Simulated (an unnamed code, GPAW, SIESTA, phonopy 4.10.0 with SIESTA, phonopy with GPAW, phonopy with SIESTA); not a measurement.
# Sn (Fd-3m): phonons from several programs, part 3 of 3

How far do programs and bases agree on the phonons of Sn (Fd-3m)?

unnamed code; DFT PBE, scalar-relativistic, plane waves, PAW (first level; the others are named where they enter).

So far, highest frequency (cm⁻¹): step 9 (from forces to phonons, GPAW PBE (own cell)) 173.

The database entry behind the starting cell differs from later determinations by our own check (about 0.3 % short, nanocrystals), so it need not match the best structure at ambient conditions.

## 11. The level's own cell, SIESTA PBE SZ

A level has its own equilibrium cell, which is sought here; levels that aren't relaxed below take the first one's cell. Strictly confined atomic orbitals (SZ) keep the basis small; forces then carry an error of the basis and a ripple from the real-space grid.

This step: DFT PBE, numerical atomic orbitals (SZ), PseudoDojo norm-conserving pseudopotentials converted to PSML (SIESTA 5.4.2).

relax.py

```python
import os
import numpy as np
from ase.io import read, write
from ase.units import Rydberg
from ase.calculators.siesta import Siesta
from ase.calculators.siesta.parameters import Species
from ase.constraints import FixSymmetry
from ase.optimize import BFGS
from ase.filters import FrechetCellFilter

def calculator(label):
    return Siesta(label='siesta', directory=label, command='mpirun -n 4 siesta < PREFIX.fdf > PREFIX.out', xc='PBE', basis_set='SZ',
                  energy_shift=0.005 * Rydberg, mesh_cutoff=300 * Rydberg, spin='non-polarized', pseudo_path=os.path.abspath('pseudo'), symlink_pseudos=True,
                  species=[Species(symbol=e, basis_set='SZ', pseudopotential=e + '.psml') for e in ['Sn']],
                  fdf_arguments={'kgrid.MonkhorstPack': ['12 0 0 0.0', '0 12 0 0.0', '0 0 12 0.0'], 'SCF.DM.Tolerance': 1e-6, 'MaxSCFIterations': 200, 'SCF.MustConverge': True,
                                 'ElectronicTemperature': '0.1 eV', 'SCF.Mixer.Weight': 0.2, 'SCF.Mixer.History': 8, 'Diag.ParallelOverK': True})

atoms = read('POSCAR')
atoms.set_constraint(FixSymmetry(atoms, symprec=1e-3))
atoms.calc = calculator('relax')
opt = BFGS(FrechetCellFilter(atoms), trajectory='relax.traj')
if not opt.run(fmax=0.002, steps=80):
    raise RuntimeError('relaxation not converged')
print('cell', atoms.cell.cellpar().round(4), 'volume per atom', round(atoms.get_volume() / len(atoms), 4))
```

POSCAR

```
Sn
 1.0000000000000000
    -3.3278355095810315   -0.0000000000000000    3.3278355095810315
     0.0000000000000000    3.3278355095810315    3.3278355095810315
    -3.3278355095810315    3.3278355095810315    0.0000000000000000
 Sn 
   2
Direct
  0.4999999999999999  0.4999999999999999  0.5000000000000000
  0.2499999999999999  0.2499999999999999  0.2500000000000000
```

The run is started by

```
$ python relax.py
```

What it wrote:

```text
[clock times left out]
Step          Energy          fmax
BFGS:    0    -4286.691538        0.415928
BFGS:    1    -4286.698231        0.336836
BFGS:    2    -4286.711998        0.020383
BFGS:    3    -4286.712052        0.000917
cell [ 4.7843  4.7843  4.7843 60.     60.     60.    ] volume per atom 38.7171
```

Relaxation path:

| step | energy less that of the first step (eV) | volume (Å³) |
| --- | --- | --- |
| 1 | 0.0000 | 73.71 |
| 2 | -0.0067 | 74.37 |
| 3 | -0.0205 | 77.25 |
| 4 | -0.0205 | 77.43 |

| conventional cell, symmetrised | before | after | change |
| --- | --- | --- | --- |
| a (Å) | 6.656 | 6.766 | +1.7 % |
| b (Å) | 6.656 | 6.766 | +1.7 % |
| c (Å) | 6.656 | 6.766 | +1.7 % |
| volume (Å³/atom) | 36.85 | 38.72 | +5.1 % |

The relaxed structure:

```xyz
2
Lattice="-3.3830 0.0000 3.3830 0.0000 3.3830 3.3830 -3.3830 3.3830 0.0000" Properties=species:S:1:pos:R:3 pbc="T T T"
Sn   -3.3830    3.3830    3.3830
Sn   -1.6915    1.6915    1.6915
```

Worked out from the results:

```yaml
volume_per_atom: 38.72 Å³
```

Its volume is 5.1 % above that of the first level, more than one functional should allow: the basis or the potentials of one of the two are at fault.

## 12. Displaced cells, SIESTA PBE SZ (own cell)

forces.py

```python
import os
import numpy as np
from ase.io import read, write
from ase.units import Rydberg
from ase.calculators.siesta import Siesta
from ase.calculators.siesta.parameters import Species
from glob import glob

def calculator(label):
    return Siesta(label='siesta', directory=label, command='mpirun -n 4 siesta < PREFIX.fdf > PREFIX.out', xc='PBE', basis_set='SZ',
                  energy_shift=0.005 * Rydberg, mesh_cutoff=300 * Rydberg, spin='non-polarized', pseudo_path=os.path.abspath('pseudo'), symlink_pseudos=True,
                  species=[Species(symbol=e, basis_set='SZ', pseudopotential=e + '.psml') for e in ['Sn']],
                  fdf_arguments={'kgrid.MonkhorstPack': ['5 0 0 0.0', '0 5 0 0.0', '0 0 5 0.0'], 'SCF.DM.Tolerance': 1e-6, 'MaxSCFIterations': 200, 'SCF.MustConverge': True,
                                 'ElectronicTemperature': '0.1 eV', 'SCF.Mixer.Weight': 0.2, 'SCF.Mixer.History': 8, 'Diag.ParallelOverK': True})

forces = []
for name in sorted(glob('POSCAR-*')):
    atoms = read(name, format='vasp')
    atoms.calc = calculator(name.replace('POSCAR', 'disp'))
    forces.append(atoms.get_forces())
    print(name, 'energy', round(atoms.get_potential_energy(), 6), 'eV  largest force', round(float(abs(forces[-1]).max()), 5), 'eV/A', flush=True)
np.save('forces.npy', np.array(forces))
```

POSCAR

```
Sn
 1.0000000000000000
    -3.3829920999999992    0.0000000000000000    3.3829920999999992
     0.0000000000000000    3.3829921000000018    3.3829920999999996
    -3.3829920999999992    3.3829921000000009    0.0000000000000000
 Sn 
   2
Direct
  0.5000000000000000  0.4999999999999999  0.5000000000000000
  0.2500000000000000  0.2500000000000000  0.2500000000000000
```

displace.py

```python
import phonopy
from phonopy.interface.calculator import read_crystal_structure, write_supercells_with_displacements

cell, info = read_crystal_structure('POSCAR', interface_mode='vasp')
ph = phonopy.Phonopy(cell, supercell_matrix=[2, 2, 2], primitive_matrix='P')
ph.generate_displacements(distance=0.02)
write_supercells_with_displacements('vasp', ph.supercell, ph.supercells_with_displacements)
ph.save('phonopy_disp.yaml')
print(len(ph.supercells_with_displacements), 'displaced supercells of', len(ph.supercell), 'atoms')
```

The run is started by

```
$ python displace.py
$ python forces.py
```

What it wrote:

```text
POSCAR-001 energy -34293.656991 eV  largest force 0.11336 eV/A
```

The largest force component is 0.11 eV/Å.

## 13. Force constants by phonopy, SIESTA PBE SZ (own cell)

phonons.py

```python
import numpy as np
import phonopy

ph = phonopy.load('phonopy_disp.yaml', produce_fc=False, is_nac=False)
f = np.load('forces.npy')
ph.forces = f - f.mean(axis=1, keepdims=True)
ph.produce_force_constants()
ph.symmetrize_force_constants()
ph.run_mesh([2, 2, 2], is_gamma_center=True)
for q, w, x in zip(ph.mesh.qpoints, ph.mesh.weights, ph.mesh.frequencies):
    print('q', np.round(q, 4), 'weight', w, 'THz', np.round(x, 3))
ph.run_mesh([15, 15, 15], is_gamma_center=True)
ph.run_thermal_properties(temperatures=[100, 300], cutoff_frequency=0.05)
for t, F, S, C in zip(*ph.thermal_properties.thermal_properties):
    print(f'T {t:.0f} K  F {F:.3f} kJ/mol  S {S:.3f} J/K/mol  Cv {C:.3f} J/K/mol')
```

The run is started by

```
$ python phonons.py
```

What it wrote:

```text
q [0. 0. 0.] weight 1 THz [-0.    -0.     0.     5.506  5.506  5.506]
q [-0.5  0.   0. ] weight 4 THz [0.936 0.936 3.803 4.661 5.581 5.581]
q [-0.5 -0.5  0. ] weight 3 THz [1.07  1.07  4.386 4.386 5.447 5.447]
T 100 K  F 2.373 kJ/mol  S 40.578 J/K/mol  Cv 37.838 J/K/mol
T 300 K  F -11.321 kJ/mol  S 89.353 J/K/mol  Cv 48.181 J/K/mol
```

Worked out from the results:

```yaml
mean_frequency: 119.7 cm⁻¹
debye_temperature_second_moment: 252 K
logarithmic_mean_frequency: 96.2 cm⁻¹
highest_optical_zone_centre_mode_no_lo_to_term: 183.7 cm⁻¹
lowest_optical_zone_centre_mode: 183.7 cm⁻¹
lowest_mode_on_the_q_mesh_acoustic_ones_at_the_zone_centre_apart: 31.21 cm⁻¹
zero_point_energy_per_atom: 22.26 meV
heat_capacity_at_300_k: 24.09 J/(mol atoms K)
vibrational_entropy_at_300_k: 44.70 J/(mol atoms K)
```

No LO-TO term; unit eigenvectors of the mass-weighted matrix. Modes at Γ:

| mode | frequency (cm⁻¹) | symmetry |
| --- | --- | --- |
| 1 | 0.0 | T1u |
| 2 | 0.0 | T1u |
| 3 | 0.0 | T1u |
| 4 | 183.7 | T2g |
| 5 | 183.7 | T2g |
| 6 | 183.7 | T2g |

Frequencies (cm⁻¹) at each irreducible wavevector; negative means imaginary. Frequencies by wavevector:

| q (fractions) | star | mode 1 | mode 2 | mode 3 | mode 4 | mode 5 | mode 6 |
| --- | --- | --- | --- | --- | --- | --- | --- |
| 0 0 0 | 1 | 0 | 0 | 0 | 183.7 | 183.7 | 183.7 |
| -0.5 0 0 | 4 | 31.21 | 31.21 | 126.8 | 155.5 | 186.2 | 186.2 |
| -0.5 -0.5 0 | 3 | 35.69 | 35.69 | 146.3 | 146.3 | 181.7 | 181.7 |

Phonopy, no LO-TO term. The phonon branches at the labelled points (cm⁻¹):

| point | branch 1 | branch 2 | branch 3 | branch 4 | branch 5 | branch 6 |
| --- | --- | --- | --- | --- | --- | --- |
| Γ | 0 | 0 | 0 | 184 | 184 | 184 |
| halfway | 24 | 24 | 82 | 179 | 184 | 184 |
| X | 36 | 36 | 146 | 146 | 182 | 182 |
| halfway | 36 | 47 | 143 | 146 | 182 | 182 |
| U | 36 | 63 | 135 | 146 | 183 | 183 |
| jump to K | 36 | 63 | 135 | 146 | 183 | 183 |
| halfway | 26 | 40 | 82 | 175 | 184 | 185 |
| Γ | 0 | 0 | 0 | 184 | 184 | 184 |
| halfway | 22 | 22 | 73 | 178 | 185 | 185 |
| L | 31 | 31 | 127 | 156 | 186 | 186 |
| halfway | 36 | 57 | 125 | 153 | 185 | 185 |
| W | 56 | 56 | 139 | 139 | 183 | 183 |
| halfway | 46 | 46 | 143 | 143 | 182 | 182 |
| X | 36 | 36 | 146 | 146 | 182 | 182 |

The phonon branches as a text plot (rows in cm⁻¹):

```
    182 |********************************************************
    175 |       **              **          ***
    167 |         *           **               *
    159 |          *         *                  ****
    151 |           *     ***                       *****
    144 |            *****                               *  *****
    136 |           *    *                               ***
    128 |          *      **                     ********
    120 |         *         *                   *
    112 |                    *
    105 |        *            *                *
     97 |       *              *              *
     89 |
     81 |      *                *            *
     74 |                        *          *
     66 |     *           ****                          *
     58 |    *           *    *   *        *          ** ***
     50 |               *      *          *          *   *  **
     43 |   *         **        *  *                *  **     **
     35 |         *************  *       *       ******         *
     27 |  *   ***             ** * *   *    ****
     19 |    **                  ***       **
     12 | ***                      **** ***
      4 |**                          ***
         Γ           X  U|K            Γ         L        W     X
```

Harmonic thermodynamic functions per atom, summed by phonopy over a mesh off the zone centre; melting is ignored. Thermodynamic functions:

| T (K) | F_vib (meV/atom) | S (J/mol-atom/K) | C_V (J/mol-atom/K) |
| --- | --- | --- | --- |
| 0 | 22.26 | 0 | 0 |
| 50 | 20.15 | 9.714 | 11.45 |
| 100 | 12.29 | 20.3 | 18.92 |
| 200 | -17.06 | 35.1 | 23.11 |
| 300 | -58.72 | 44.7 | 24.09 |
| 400 | -108.8 | 51.68 | 24.46 |
| 500 | -165.3 | 57.16 | 24.63 |
| 600 | -227 | 61.66 | 24.73 |
| 700 | -292.9 | 65.48 | 24.78 |
| 800 | -362.5 | 68.79 | 24.82 |
| 900 | -435.4 | 71.72 | 24.85 |
| 1000 | -511.1 | 74.33 | 24.86 |

The highest mode goes from 172 cm⁻¹ in the first level to 186 cm⁻¹, in a cell 5.1 % larger.

## 14. The two compared: unnamed-code PBE and SIESTA PBE SZ (own cell)

Modes are paired by rank here, not by symmetry.

Numbers from this step:

| Quantity | Value |
| --- | --- |
| root-mean-square difference | 10.27 cm⁻¹ |
| largest difference | 15.64 cm⁻¹ |
| root-mean-square difference on the path | 9.5 cm⁻¹ |
| largest difference on the path | 15.7 cm⁻¹ |

The 12 of 15 modes that differ most. Frequencies side by side:

| q (reciprocal lattice) | mode | unnamed-code PBE (cm⁻¹) | SIESTA PBE SZ (own cell) (cm⁻¹) |
| --- | --- | --- | --- |
| 0 0 0 | 4 | 171.3 | 183.7 |
| 0 0 0 | 5 | 171.3 | 183.7 |
| 0 0 0 | 6 | 171.3 | 183.7 |
| 0 0 -0.5 | 3 | 122.6 | 126.8 |
| 0 0 -0.5 | 4 | 144.5 | 155.5 |
| 0 0 -0.5 | 5 | 171.8 | 186.2 |
| 0 0 -0.5 | 6 | 171.8 | 186.2 |
| 0 -0.5 -0.5 | 1 | 37.05 | 35.69 |
| 0 -0.5 -0.5 | 3 | 140 | 146.3 |
| 0 -0.5 -0.5 | 4 | 140 | 146.3 |
| 0 -0.5 -0.5 | 5 | 166 | 181.7 |
| 0 -0.5 -0.5 | 6 | 166 | 181.7 |

Lines: unnamed-code PBE. The phonon branches at the labelled points (cm⁻¹):

| point | branch 1 | branch 2 | branch 3 | branch 4 | branch 5 | branch 6 |
| --- | --- | --- | --- | --- | --- | --- |
| Γ | 0 | 0 | 0 | 171 | 171 | 171 |
| halfway | 25 | 25 | 80 | 168 | 170 | 170 |
| X | 37 | 37 | 140 | 140 | 166 | 166 |
| halfway | 37 | 48 | 136 | 139 | 167 | 167 |
| U | 37 | 65 | 128 | 138 | 168 | 169 |
| K | 37 | 65 | 128 | 138 | 168 | 169 |
| halfway | 27 | 41 | 79 | 163 | 171 | 172 |
| Γ | 0 | 0 | 0 | 171 | 171 | 171 |
| halfway | 23 | 23 | 71 | 166 | 172 | 172 |
| L | 32 | 32 | 123 | 144 | 172 | 172 |
| halfway | 37 | 58 | 120 | 142 | 170 | 171 |
| W | 57 | 57 | 131 | 131 | 169 | 169 |
| halfway | 48 | 48 | 136 | 136 | 168 | 168 |
| X | 37 | 37 | 140 | 140 | 166 | 166 |

The same for SIESTA PBE SZ (own cell):

| point | branch 1 | branch 2 | branch 3 | branch 4 | branch 5 | branch 6 |
| --- | --- | --- | --- | --- | --- | --- |
| Γ | 0 | 0 | 0 | 184 | 184 | 184 |
| X | 36 | 36 | 146 | 146 | 182 | 182 |
| U | 36 | 63 | 135 | 146 | 183 | 183 |
| K | 36 | 63 | 135 | 146 | 183 | 183 |
| Γ | 0 | 0 | 0 | 184 | 184 | 184 |
| L | 31 | 31 | 127 | 156 | 186 | 186 |
| W | 56 | 56 | 139 | 139 | 183 | 183 |
| X | 36 | 36 | 146 | 146 | 182 | 182 |

The first set of phonon branches as a text plot (rows in cm⁻¹):

```
    182 |
    175 |****                **************************
    167 |    *****************  ****     *****       ************
    159 |        **            *              **
    151 |          *         **                 *
    144 |           ***     *                    *******        *
    136 |           * ******                            **  ****
    128 |                *                               ***
    120 |          *      **                     ********
    112 |         *         *                   *
    105 |        *           *                 *
     97 |                     *
     89 |       *              *              *
     81 |      *                *            *
     74 |                                   *
     66 |     *          *****   *                     ***
     58 |               *     *   *        *          *   ***
     50 |    *         *       *          *          *   *   *
     43 |   *         *         *  *                *  **     **
     35 |        **************  *       *      *******         *
     27 |  *   **              **** *        ***
     19 |    **                   **      ***
     12 | ***                      **** **
      4 |**                          ****
         Γ           X   K             Γ         L        W     X
```

Differences on the mesh leave out the acoustic modes at Γ and count each listed wavevector once.

The largest difference on the solved modes is 15.6 cm⁻¹, 9.1 % of the first level's highest frequency, between 166 and 182 cm⁻¹ as paired by rank.

## 15. The ladder

Results are set side by side.

No LO-TO term in any row. Ladder, by row:

| level | volume (Å³/atom) | highest (cm⁻¹) | mean of the real modes (cm⁻¹) | deepest imaginary point, path included (cm⁻¹; 0: none) | zero-point energy (eV/cell) | CPU time (s) | supercell |
| --- | --- | --- | --- | --- | --- | --- | --- |
| unnamed-code PBE | 36.85 | 171.9 | 112.8 | 0 | 0.04195 | 107.7 | 2x2x2 |
| GPAW PBE 600 (own cell) | 36.64 | 172.8 | 113.5 | 0 | 0.04223 | – | 2x2x2 |
| SIESTA PBE SZ (own cell) | 38.72 | 186.2 | 119.7 | 0 | 0.04451 | – | 2x2x2 |

The highest mode spans 171.9 to 186.2 cm⁻¹ over the rows.

## 16. What came out

```
space group after relaxation                                                     : Fd-3m
volume per atom                                                                  : 36.9 Å³
highest optical zone-centre mode (no LO-TO term) (first level)                   : 171.3 cm⁻¹
lowest mode on the q mesh (acoustic ones at the zone centre apart) (first level) : 32.4 cm⁻¹
zero-point energy per atom (first level)                                         : 21.0 meV
heat capacity at 300 K (first level)                                             : 24.2 J/(mol atoms K)
highest frequency, unnamed-code PBE                                                    : 171.9 cm⁻¹
highest frequency, GPAW PBE 600 (own cell)                                       : 172.8 cm⁻¹
highest frequency, SIESTA PBE SZ (own cell)                                      : 186.2 cm⁻¹
```

Each in its own relaxed cell, GPAW PBE 600 misses unnamed-code PBE by 0.50 %, and SIESTA PBE SZ, the farthest, misses it by 6.0 % of its highest frequency (root mean square). With unnamed-code PBE, Sn is stable on the wavevectors solved, and its spectrum reaches 172 cm⁻¹. GPAW PBE 600 (own cell) and SIESTA PBE SZ (own cell) stand 5.6 % apart by the same measure. Where modes are paired by rank, a crossing of modes can hide larger changes than these shares show. These are harmonic frequencies at zero temperature: anharmonic shifts and linewidths and thermal expansion are left out. In a metal the frequencies hang on the k mesh and the smearing, most of all near Kohn anomalies. The electrons are smeared by 0.1 eV in the forces, which acts like an electron temperature; in a metal or semimetal, modes can move by several per cent with it and with the k mesh.

[Host names and launcher messages were left out of these logs when they were recorded.]

[Logs are printed without paths, hosts, clocks, repeated set-up lines and the standing remarks that a program may print on its own settings, such as how far it seeks lower states.]

[Hosts, paths, dates, database ids (printed as entryN), source tags and the programs' standing remarks are cut or masked in the printed files.]
